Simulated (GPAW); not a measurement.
# Si K edge of SiS2 (I-42d): cell size and cost

How large a supercell does the Si K edge of SiS2 (I-42d) need, and what does it cost? The absorber has 4 S at 2.13 Å (distorted tetrahedral, site symmetry -4).

The runs were made apart and are set side by side; the one with the holes farthest apart serves as the reference. All curves get a further Gaussian of 1.5 eV full width, so that line shapes and meshes matter less.

## (1) Cost and result by level

| run | hole distance (Å) | k mesh | core time | raw zero (eV) | zero less the added terms (eV) | r.m.s. from the reference after the best shift (%) |
| --- | --- | --- | --- | --- | --- | --- |
| GPAW LDA, 6 atoms | 5.4 | 5×5×5 | 2.7 min | 1845.9 | 1831.0 | 4 |
| GPAW LDA, 24 atoms | 7.7 | 2×2×2 | 34 min | 1846.1 | 1831.2 | - |

Times are from shared hosts. The zero: total-energy differences plus the lowest empty eigenvalue of the charged cell, less 14.9 eV, the free-atom term for the hole's spin; LDA puts this hole about 8 eV below PBE, itself good to a few eV.

| E (eV) | GPAW LDA, 6 atoms | GPAW LDA, 24 atoms |
| --- | --- | --- |
| -2.00 | 0.00 | 0.00 |
| -1.25 | 0.02 | 0.04 |
| -0.50 | 0.18 | 0.37 |
| 0.25 | 0.85 | 1.58 |
| 1.00 | 2.17 | 2.86 |
| 1.75 | 2.91 | 2.52 |
| 2.50 | 2.24 | 1.68 |
| 3.25 | 1.44 | 1.26 |
| 4.00 | 1.13 | 0.99 |
| 4.75 | 0.93 | 0.74 |
| 5.50 | 0.69 | 0.58 |
| 6.25 | 0.57 | 0.55 |
| 7.00 | 0.60 | 0.64 |
| 7.75 | 0.69 | 0.75 |
| 8.50 | 0.76 | 0.77 |
| 9.25 | 0.80 | 0.76 |
| 10.00 | 0.82 | 0.81 |
| 10.75 | 0.82 | 0.86 |
| 11.50 | 0.82 | 0.85 |
| 12.25 | 0.82 | 0.80 |
| 13.00 | 0.80 | 0.74 |
| 13.75 | 0.77 | 0.72 |
| 14.50 | 0.75 | 0.73 |
| 15.25 | 0.74 | 0.74 |
| 16.00 | 0.74 | 0.75 |
| 16.75 | 0.74 | 0.75 |
| 17.50 | 0.74 | 0.74 |
| 18.25 | 0.73 | 0.74 |
| 19.00 | 0.74 | 0.74 |
| 19.75 | 0.75 | 0.74 |
| 20.50 | 0.76 | 0.73 |
| 21.25 | 0.75 | 0.71 |
| 22.00 | 0.73 | 0.68 |
| 22.75 | 0.70 | 0.66 |
| 23.50 | 0.67 | 0.65 |
| 24.25 | 0.64 | 0.64 |
| 25.00 | 0.63 | 0.64 |
| 25.75 | 0.62 | 0.63 |
| 26.50 | 0.60 | 0.60 |
| 27.25 | 0.58 | 0.57 |
| 28.00 | 0.56 | 0.54 |
| 28.75 | 0.55 | 0.53 |
| 29.50 | 0.55 | 0.53 |
| 30.25 | 0.55 | 0.54 |

## (2) Reading

The smallest cell differs from the reference by 4 % r.m.s. after a shift of 0.4 eV at 0.079 of its cost, so it already gives the shape. Its highest intensity below 16 eV lies at 1.7 eV against 1.2 eV. Whether the reference itself is converged wasn't tested.

 Lifetime broadening is put in by hand, and intensities beyond about 20 eV depend on it. Meshes are coarse enough for small ripples in SiS2 (I-42d) and SiS2 (I-42d). Some cells keep the holes under 6.5 Å apart, so shapes are probably not fully converged. The structures are entries of the Crystallography Open Database, used as given.

Wall times in the study that this comes from, which may hold more runs than are used here (GPAW, LDA, SiS2), on shared hosts:

| run | atoms | k-mesh | cutoff | spectrum's k-mesh | empty bands | core hole | hardware | wall time |
| --- | --- | --- | --- | --- | --- | --- | --- | --- |
| SCF | 6 | 7×7×7 | 430 eV | – | – | – | 4 MPI ranks of Arm Neoverse V1 | 19 s |
| SCF | 24 | 2×2×2 | 430 eV | – | – | – | 4 MPI ranks of Arm Neoverse V1 | 63 s |
| core-level spectrum | 24 | 2×2×2 | 430 eV | 2×2×2 | 306 | FCH | 4 MPI ranks of Arm Neoverse V1 | 8.5 min |
| SCF | 6 | 5×5×5 | 500 eV | – | – | – | 4 MPI ranks of Arm Neoverse V2 | 9.9 s |
| SCF | 6 | 4×4×4 | 500 eV | – | – | – | 4 MPI ranks of Arm Neoverse V2 | 7.3 s |
| core-level spectrum | 6 | 4×4×4 | 500 eV | 5×5×5 | 79 | FCH | 4 MPI ranks of Arm Neoverse V2 | 40 s |

[Hosts, paths, dates, database ids (printed as entryN), source tags and the programs' standing remarks are cut or masked in the printed files.]
